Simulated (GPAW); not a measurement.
# S K-edge XANES of S on a O site in AlWO4, part 3 of 3

What would an atomic-resolution core-loss or X-ray measurement see at and around this defect? System: S on a O site in AlWO4.

GPAW 26.7.0; X-ray absorption from dipole matrix elements to empty bands, plane-wave PAW LDA.

So far. Step 5 (Spectrum with XCH, S atom 9): Main maxima below 24 eV (height): 0.7 eV (0.39), 4.2 eV (1.77), 14.3 eV (2.02) and 23.2 eV (0.74). A K edge sees empty p states; the first features are S p mixed into the empty d states of the W neighbours, and the broad ones above probably into the cations' higher empty bands. Step 5 (Spectrum with XCH, S atom 9): The total-energy difference is 2472.95 eV.

**7. Spectrum with XCH, Al atom 5**

The holes are 6.3 Å apart. The excited electron is kept in the cell, where it fills the lowest empty states and screens the hole. After the field has converged, empty bands are computed with the density fixed and the dipole matrix elements are summed.

The absorber has 1 O at 1.73 Å, 4 O at 1.93 Å and 1 S at 2.17 Å (distorted octahedral; 2.2 Å from the defect atom).

File xas.py:

```python
import numpy as np
from ase import Atoms
from ase.parallel import parprint, paropen
from gpaw import GPAW, PW, FermiDirac, Mixer, MixerDif, setup_paths
from gpaw.test import gen
setup_paths.insert(0, '.')
gen('Al', name='fch1s', xcname='LDA', corehole=(1, 0, 1), write_xml=True)
from gpaw.mpi import world
world.barrier()

atoms = Atoms('W4Al4SO15',
    cell=[[6.34346862, 0, 0],
     [0, -6.64345056, 0],
     [-3.17173431, 3.32172528, -5.64432692]],
    scaled_positions=[[0.869797, 0.865408, 0.7384815],
     [0.130586, 0.1262187, 0.2601317],
     [0.3573279, 0.3491068, 0.7140011],
     [0.642685, 0.6343951, 0.284614],
     [0.5007906, 0.0513889, 0.9992762],
     [0.7506754, 0.2437974, 0.5006125],
     [0.0001996, 0.4874926, 0.999305],
     [0.2493809, 0.7424971, 0.4979993],
     [0.4978704, 0.7254798, 0.999302],
     [0.7505996, 0.9668313, 0.5016051],
     [0.9996789, 0.1964106, 0.9992823],
     [0.2481236, 0.464531, 0.4969688],
     [0.4998723, 0.3121296, 0.9992656],
     [0.760327, 0.5298192, 0.520011],
     [0.0003491, 0.7928813, 0.9992616],
     [0.2393965, 0.0090496, 0.4785128],
     [0.5743957, 0.8869672, 0.7451743],
     [0.828503, 0.1410894, 0.2533851],
     [0.0732554, 0.3572859, 0.7463032],
     [0.3263401, 0.6102413, 0.2523706],
     [0.1712283, 0.8875481, 0.7451412],
     [0.4253804, 0.1417102, 0.253495],
     [0.673369, 0.3582679, 0.7467461],
     [0.9258956, 0.6107994, 0.2517484]],
    pbc=True)
atoms.calc = calc = GPAW(legacy_gpaw=True, mode=PW(450, force_complex_dtype=True), xc='LDA', setups={4: 'fch1s'},
    kpts={'size': (2, 2, 2), 'gamma': True}, occupations=FermiDirac(0.04),
    charge=-1, mixer=Mixer(0.1, 5, 50), maxiter=150,
    convergence={'density': 0.0001, 'eigenstates': 1e-6}, txt='scf.txt')
energy = atoms.get_potential_energy() + calc.get_reference_energy()
ef = calc.get_fermi_level()
out = dict(energy=energy, fermi=ef, forces=atoms.get_forces().tolist())
parprint(f'all-electron energy {energy:.4f} eV, Fermi level {ef:.4f} eV')
ev = np.array([[calc.get_eigenvalues(k, s) for k in range(len(calc.get_ibz_k_points()))] for s in range(calc.get_number_of_spins())])
out['homo'], out['lumo'], out['counts'] = ev[ev < ef].max(), ev[ev > ef].min(), sorted(set((ev < ef).sum((0, 2)).tolist()))
out['filled'] = (ev[:, 0] < ef).sum(1).tolist()

from ase.units import Ha
from gpaw.xas import dipole_matrix_elements
nb = int(calc.get_number_of_electrons() / 2) + 133
top, nb = nb, nb + 8 + nb // 12
nscf = calc.fixed_density(kpts={'size': (3, 3, 3), 'gamma': True}, nbands=nb,
    convergence={'bands': top, 'eigenstates': 5e-3}, maxiter=60, txt='nscf.txt')
cell = atoms.cell.array
ops = [cell.T @ U.T @ np.linalg.inv(cell.T) for U in nscf.wfs.kd.symmetry.op_scc]
filled = [82]  # bands filled in the ground state, by spin
E = np.arange(-6, 28, 0.1)
fwhm = np.interp(E, [4, 25], [0.9, 3.5])
Y, X, zero, highest = 0, 0, 1e9, 1e9
for spin in range(nscf.get_number_of_spins()):
    wfs = nscf.wfs
    mine = wfs.bd.get_slice()  # this rank's bands
    A = dipole_matrix_elements(wfs.setups[4])
    eps = np.zeros((wfs.kd.nibzkpts, nb))
    d = np.zeros((3, A.shape[1], wfs.kd.nibzkpts, nb), complex)
    for kpt in wfs.kpt_u:
        if kpt.s == spin and 4 in kpt.P_ani:
            eps[kpt.k, mine] = kpt.eps_n * Ha
            d[:, :, kpt.k, mine] = (kpt.weight * wfs.nspins / 2) ** 0.5 * np.inner(A, kpt.P_ani[4])
    world.sum(eps)
    world.sum(d)
    T = np.einsum('amkn,bmkn->abkn', d, d.conj()).real
    T = sum(np.einsum('ai,ijkn,bj->abkn', R, T, R) for R in ops) / len(ops)
    empty = np.ones_like(eps, bool) & (np.arange(nb) >= filled[spin])
    zero, highest = min(zero, eps[empty].min()), min(highest, eps[:, top - 1].min())
    lines = [(eps, T, empty)] if spin == 0 else lines + [(eps, T, empty)]
for eps, T, empty in lines:
    f = np.einsum('aakn->akn', T).reshape(3, -1)
    x = eps.ravel() - zero
    w = np.interp(x, E, fwhm) / 2.35482
    g = np.exp(-0.5 * ((E[:, None] - x) / w) ** 2) / (w * (2 * np.pi) ** 0.5)
    Y = Y + (f * empty.ravel()) @ g.T
    X = X + (f * ~empty.ravel()) @ g.T
out.update(E=E.round(2).tolist(), xas=Y.tolist(), xes=X.tolist(), zero=zero, valid=highest - zero, nk=len(eps), nb=nb)
for i in range(0, len(E), 10):
    parprint(f'{E[i]:7.2f}', *(f'{v:10.3e}' for v in Y[:, i]))
import json
with paropen('out.json', 'w') as f:
    json.dump(out, f)
```

Command:

```console
$ OMP_NUM_THREADS=1 mpirun -n 4 gpaw python xas.py
```

Numbers of over 12 decimals in the logs are rounded to 6 here.

The program printed:

```text
Input parameters:
  charge: -1
  convergence: {density: 0.0001,
                eigenstates: 1e-06}
  kpts: {gamma: True,
         size: (2, 2, 2)}
  maxiter: 150
  mixer: {backend: pulay,
          beta: 0.1,
          method: separate,
          nmaxold: 5,
          weight: 50}
  mode: {ecut: 450.000000,
         force_complex_dtype: True,
         name: pw}
  occupations: {fixmagmom: False,
[...]
*p    :     0.562239
*d    :     0.000000
--------------------------------

Diagonalizing with gridspacing h=0.050

state   all-electron     PAW
-------------------------------
3s:      -0.683483    -0.683641
3p:      -0.437761    -0.437937
*d:                   -0.137096
*f:                   -0.021062
-------------------------------
all-electron energy -1820262.9282 eV, Fermi level 9.4394 eV
[...]
26.00  3.354e-06  4.886e-06  4.035e-06
  27.00  4.006e-06  5.781e-06  4.244e-06
[key lines of the parts left out:]
Converged after 17 iterations.
Dipole moment: (-0.694697, 1.655225, -1.062158) |e|*Ang
Free energy:   -214.672113
Fermi level: 9.43935
```

The job ended after 2.8 min (4 MPI ranks of Intel Xeon Platinum 8559C (Emerald Rapids), shared host; peak memory 0.56 GiB).

The Al K spectrum, Al atom 5, excited-electron core hole (neutral cell) (energy from the bottom of the conduction band, which holds the excited electron; intensity scaled to a mean of 1 over the first 20 eV):

| E (eV) | isotropic | ε ∥ x | ε ∥ y | ε ∥ z |
| --- | --- | --- | --- | --- |
| -2.0 | 0.00 | 0.00 | 0.00 | 0.00 |
| -1.0 | 0.00 | 0.00 | 0.00 | 0.00 |
| 0.0 | 0.08 | 0.14 | 0.00 | 0.12 |
| 1.0 | 0.11 | 0.19 | 0.04 | 0.10 |
| 2.0 | 0.24 | 0.17 | 0.43 | 0.12 |
| 3.0 | 0.10 | 0.02 | 0.24 | 0.05 |
| 4.0 | 0.45 | 0.12 | 0.32 | 0.91 |
| 5.0 | 0.99 | 0.69 | 1.09 | 1.18 |
| 6.0 | 2.70 | 5.47 | 0.87 | 1.75 |
| 7.0 | 1.57 | 2.19 | 1.08 | 1.43 |
| 8.0 | 1.82 | 1.20 | 1.40 | 2.86 |
| 9.0 | 2.06 | 1.53 | 1.59 | 3.05 |
| 10.0 | 1.56 | 1.53 | 1.48 | 1.66 |
| 11.0 | 1.32 | 1.24 | 1.32 | 1.39 |
| 12.0 | 1.06 | 0.78 | 0.92 | 1.48 |
| 13.0 | 0.89 | 0.67 | 0.72 | 1.28 |
| 14.0 | 0.85 | 0.72 | 0.93 | 0.89 |
| 15.0 | 0.86 | 0.83 | 1.16 | 0.59 |
| 16.0 | 0.83 | 0.85 | 1.22 | 0.43 |
| 17.0 | 0.81 | 0.79 | 1.24 | 0.40 |
| 18.0 | 0.77 | 0.69 | 1.22 | 0.42 |
| 19.0 | 0.65 | 0.51 | 1.04 | 0.41 |
| 20.0 | 0.49 | 0.34 | 0.80 | 0.34 |
| 21.0 | 0.39 | 0.26 | 0.66 | 0.25 |
| 22.0 | 0.35 | 0.25 | 0.57 | 0.24 |
| 23.0 | 0.35 | 0.27 | 0.49 | 0.29 |
| 24.0 | 0.37 | 0.30 | 0.45 | 0.36 |
| 25.0 | 0.40 | 0.33 | 0.47 | 0.41 |
| 26.0 | 0.45 | 0.37 | 0.54 | 0.44 |
| 27.0 | 0.52 | 0.44 | 0.64 | 0.47 |

Main maxima below 24 eV (height): 2.0 eV (0.24), 6.2 eV (2.79) and 8.6 eV (2.15). A K edge sees empty p states on the absorber.

The total-energy difference is 1564.70 eV. One term is added: -13.88 eV, since the hole is spin-paired here and a spin-polarised one costs that much less in the free atom (computed apart). The photon energy is then 1550.82 eV. The tabulated edge of the element is 1559 eV. The functional leaves an error in such absolute values: in the free atom LDA prices this hole 7.2 eV below PBE (computed apart), and PBE is itself good to a few eV.

**8. Spectrum with XCH, Al atom 6**

The holes are 6.3 Å apart. The excited electron is kept in the cell, where it fills the lowest empty states and screens the hole. After the field has converged, empty bands are computed with the density fixed and the dipole matrix elements are summed.

The absorber has 2 O at 1.84 Å, 2 O at 1.88 Å and 2 O at 1.90 Å (octahedral; 3.3 Å from the defect atom).

xas.py: that of step 7 with these lines changed.

```diff
@@ -39,3 +39,3 @@
     pbc=True)
-atoms.calc = calc = GPAW(legacy_gpaw=True, mode=PW(450, force_complex_dtype=True), xc='LDA', setups={4: 'fch1s'},
+atoms.calc = calc = GPAW(legacy_gpaw=True, mode=PW(450, force_complex_dtype=True), xc='LDA', setups={5: 'fch1s'},
     kpts={'size': (2, 2, 2), 'gamma': True}, occupations=FermiDirac(0.04),
@@ -66,3 +66,3 @@
     mine = wfs.bd.get_slice()  # this rank's bands
-    A = dipole_matrix_elements(wfs.setups[4])
+    A = dipole_matrix_elements(wfs.setups[5])
     eps = np.zeros((wfs.kd.nibzkpts, nb))
@@ -70,5 +70,5 @@
     for kpt in wfs.kpt_u:
-        if kpt.s == spin and 4 in kpt.P_ani:
+        if kpt.s == spin and 5 in kpt.P_ani:
             eps[kpt.k, mine] = kpt.eps_n * Ha
-            d[:, :, kpt.k, mine] = (kpt.weight * wfs.nspins / 2) ** 0.5 * np.inner(A, kpt.P_ani[4])
+            d[:, :, kpt.k, mine] = (kpt.weight * wfs.nspins / 2) ** 0.5 * np.inner(A, kpt.P_ani[5])
     world.sum(eps)
```

The program printed:

```text
Input parameters:
  charge: -1
  convergence: {density: 0.0001,
                eigenstates: 1e-06}
  kpts: {gamma: True,
         size: (2, 2, 2)}
  maxiter: 150
  mixer: {backend: pulay,
          beta: 0.1,
          method: separate,
          nmaxold: 5,
          weight: 50}
  mode: {ecut: 450.000000,
         force_complex_dtype: True,
         name: pw}
  occupations: {fixmagmom: False,
[...]
*p    :     0.562239
*d    :     0.000000
--------------------------------

Diagonalizing with gridspacing h=0.050

state   all-electron     PAW
-------------------------------
3s:      -0.683483    -0.683641
3p:      -0.437761    -0.437937
*d:                   -0.137096
*f:                   -0.021062
-------------------------------
all-electron energy -1820263.0134 eV, Fermi level 9.3988 eV
[...]
26.00  3.835e-06  4.082e-06  4.213e-06
  27.00  4.415e-06  4.848e-06  4.168e-06
[key lines of the parts left out:]
Converged after 16 iterations.
Dipole moment: (-0.342956, 0.527071, -1.043741) |e|*Ang
Free energy:   -214.754059
Fermi level: 9.39881
```

Wall time 2.8 min (4 MPI ranks); peak memory 0.56 GiB.

The Al K spectrum, Al atom 6, excited-electron core hole (neutral cell) (energy from the bottom of the conduction band, which holds the excited electron; intensity scaled to a mean of 1 over the first 20 eV):

| E (eV) | isotropic | ε ∥ x | ε ∥ y | ε ∥ z |
| --- | --- | --- | --- | --- |
| -2.0 | 0.00 | 0.00 | 0.00 | 0.00 |
| -1.0 | 0.00 | 0.00 | 0.00 | 0.00 |
| 0.0 | 0.09 | 0.25 | 0.00 | 0.01 |
| 1.0 | 0.09 | 0.11 | 0.03 | 0.14 |
| 2.0 | 0.17 | 0.06 | 0.05 | 0.40 |
| 3.0 | 0.03 | 0.01 | 0.05 | 0.03 |
| 4.0 | 0.12 | 0.02 | 0.12 | 0.22 |
| 5.0 | 0.55 | 0.10 | 1.00 | 0.56 |
| 6.0 | 1.20 | 1.72 | 1.16 | 0.71 |
| 7.0 | 1.73 | 3.68 | 0.62 | 0.88 |
| 8.0 | 1.55 | 1.90 | 0.89 | 1.87 |
| 9.0 | 2.80 | 2.47 | 2.14 | 3.79 |
| 10.0 | 3.22 | 2.66 | 3.64 | 3.38 |
| 11.0 | 2.53 | 1.41 | 3.66 | 2.53 |
| 12.0 | 1.57 | 0.89 | 1.88 | 1.96 |
| 13.0 | 0.91 | 0.68 | 0.84 | 1.22 |
| 14.0 | 0.59 | 0.65 | 0.62 | 0.52 |
| 15.0 | 0.55 | 0.70 | 0.72 | 0.25 |
| 16.0 | 0.54 | 0.66 | 0.76 | 0.18 |
| 17.0 | 0.50 | 0.60 | 0.68 | 0.21 |
| 18.0 | 0.48 | 0.54 | 0.59 | 0.32 |
| 19.0 | 0.47 | 0.47 | 0.50 | 0.44 |
| 20.0 | 0.45 | 0.42 | 0.43 | 0.50 |
| 21.0 | 0.43 | 0.42 | 0.37 | 0.50 |
| 22.0 | 0.40 | 0.42 | 0.33 | 0.46 |
| 23.0 | 0.39 | 0.41 | 0.32 | 0.43 |
| 24.0 | 0.39 | 0.39 | 0.34 | 0.43 |
| 25.0 | 0.41 | 0.39 | 0.38 | 0.45 |
| 26.0 | 0.44 | 0.42 | 0.45 | 0.46 |
| 27.0 | 0.49 | 0.48 | 0.53 | 0.46 |

Main maxima below 24 eV (height): 1.7 eV (0.20), 6.8 eV (1.78) and 9.8 eV (3.25). 

The total-energy difference is 1564.62 eV. With the free-atom term of -13.88 eV for this edge, the photon energy is 1550.74 eV.

**9. The sites side by side**

| atom | surroundings | onset shift (eV) | energy of the highest intensity below 16 eV |
| --- | --- | --- | --- |
| 5 | 1 O at 1.73 Å, 4 O at 1.93 Å and 1 S at 2.17 Å (distorted octahedral; 2.2 Å from the defect atom) | +0.00 | 6.2 |
| 6 | 2 O at 1.84 Å, 2 O at 1.88 Å and 2 O at 1.90 Å (octahedral; 3.3 Å from the defect atom) | -0.09 | 9.8 |

On one energy scale, from the first site's zero:

| E (eV) | atom 5 | atom 6 |
| --- | --- | --- |
| -2.0 | 0.00 | 0.00 |
| -1.0 | 0.00 | 0.00 |
| 0.0 | 0.08 | 0.10 |
| 1.0 | 0.11 | 0.11 |
| 2.0 | 0.24 | 0.15 |
| 3.0 | 0.10 | 0.03 |
| 4.0 | 0.45 | 0.15 |
| 5.0 | 0.99 | 0.60 |
| 6.0 | 2.70 | 1.28 |
| 7.0 | 1.57 | 1.68 |
| 8.0 | 1.82 | 1.63 |
| 9.0 | 2.06 | 2.89 |
| 10.0 | 1.56 | 3.20 |
| 11.0 | 1.32 | 2.45 |
| 12.0 | 1.06 | 1.51 |
| 13.0 | 0.89 | 0.87 |
| 14.0 | 0.85 | 0.58 |
| 15.0 | 0.86 | 0.55 |
| 16.0 | 0.83 | 0.53 |
| 17.0 | 0.81 | 0.49 |
| 18.0 | 0.77 | 0.48 |
| 19.0 | 0.65 | 0.47 |
| 20.0 | 0.49 | 0.45 |
| 21.0 | 0.39 | 0.42 |
| 22.0 | 0.35 | 0.40 |
| 23.0 | 0.35 | 0.39 |
| 24.0 | 0.37 | 0.39 |
| 25.0 | 0.40 | 0.41 |
| 26.0 | 0.45 | 0.45 |
| 27.0 | 0.52 | 0.49 |

**10. Results**

```yaml
absorber_and_edge: S K, atom 9 of the ground-state input (counted from 1)
surroundings: 1 Al at 2.17 Å and 2 W at 2.24 Å (distorted trigonal planar; the defect atom itself)
highest_intensity_below_16_ev: 14.3 eV above the zero, height 2.02
photon_energy_of_the_zero_with_the_added_terms: 2456.1 eV (raw 2473.0 eV; LDA puts this hole about 9 eV below PBE, itself good to a few eV)
```

**Reading.** The S K edge of atom 9, with 1 Al at 2.17 Å and 2 W at 2.24 Å (distorted trigonal planar; the defect atom itself), has its highest intensity of the first 16 eV at 14.3 eV above the zero, near 2470 eV in photon energy (LDA puts this hole about 9 eV below PBE, itself good to a few eV), 2.0 times the mean level of the first 20 eV (Gaussian full width 0.9 eV up to 4 eV, rising linearly to 3.5 eV at 25 eV). The Al K spectra of the 2 sites differ in shape by up to 42 % r.m.s. after the best shift, and their zeros spread over 0.09 eV. At the S K edge of atom 9 polarisation matters most near 4.1 eV, where the curves differ by 4.3 on this scale. In so small a cell the defects form an ordered array, and no site is far from one. The holes are only 6.3 Å apart, so the shape is probably not converged with cell size; no larger cell was run here. The mesh is coarse (0.38 Å⁻¹ between points), so small maxima may be mesh ripples.

[Banner, clock and machine lines of the logs are left out without a mark of their own.]

[Logs are printed without paths, hosts, clocks, repeated set-up lines and the standing remarks that a program may print on its own settings, such as how far it seeks lower states.]

[Hosts, paths, dates, database ids (printed as entryN), source tags and the programs' standing remarks are cut or masked in the printed files.]

[Lists of maxima count a maximum above −3 eV only where it reaches 4 % of the highest in the window and stands out from its surroundings by 2 % of it (1.5 % where it reaches 55 %); shoulders and weaker maxima are passed over, and of the rest the first, up to two pre-edge ones and the few strongest are named.]
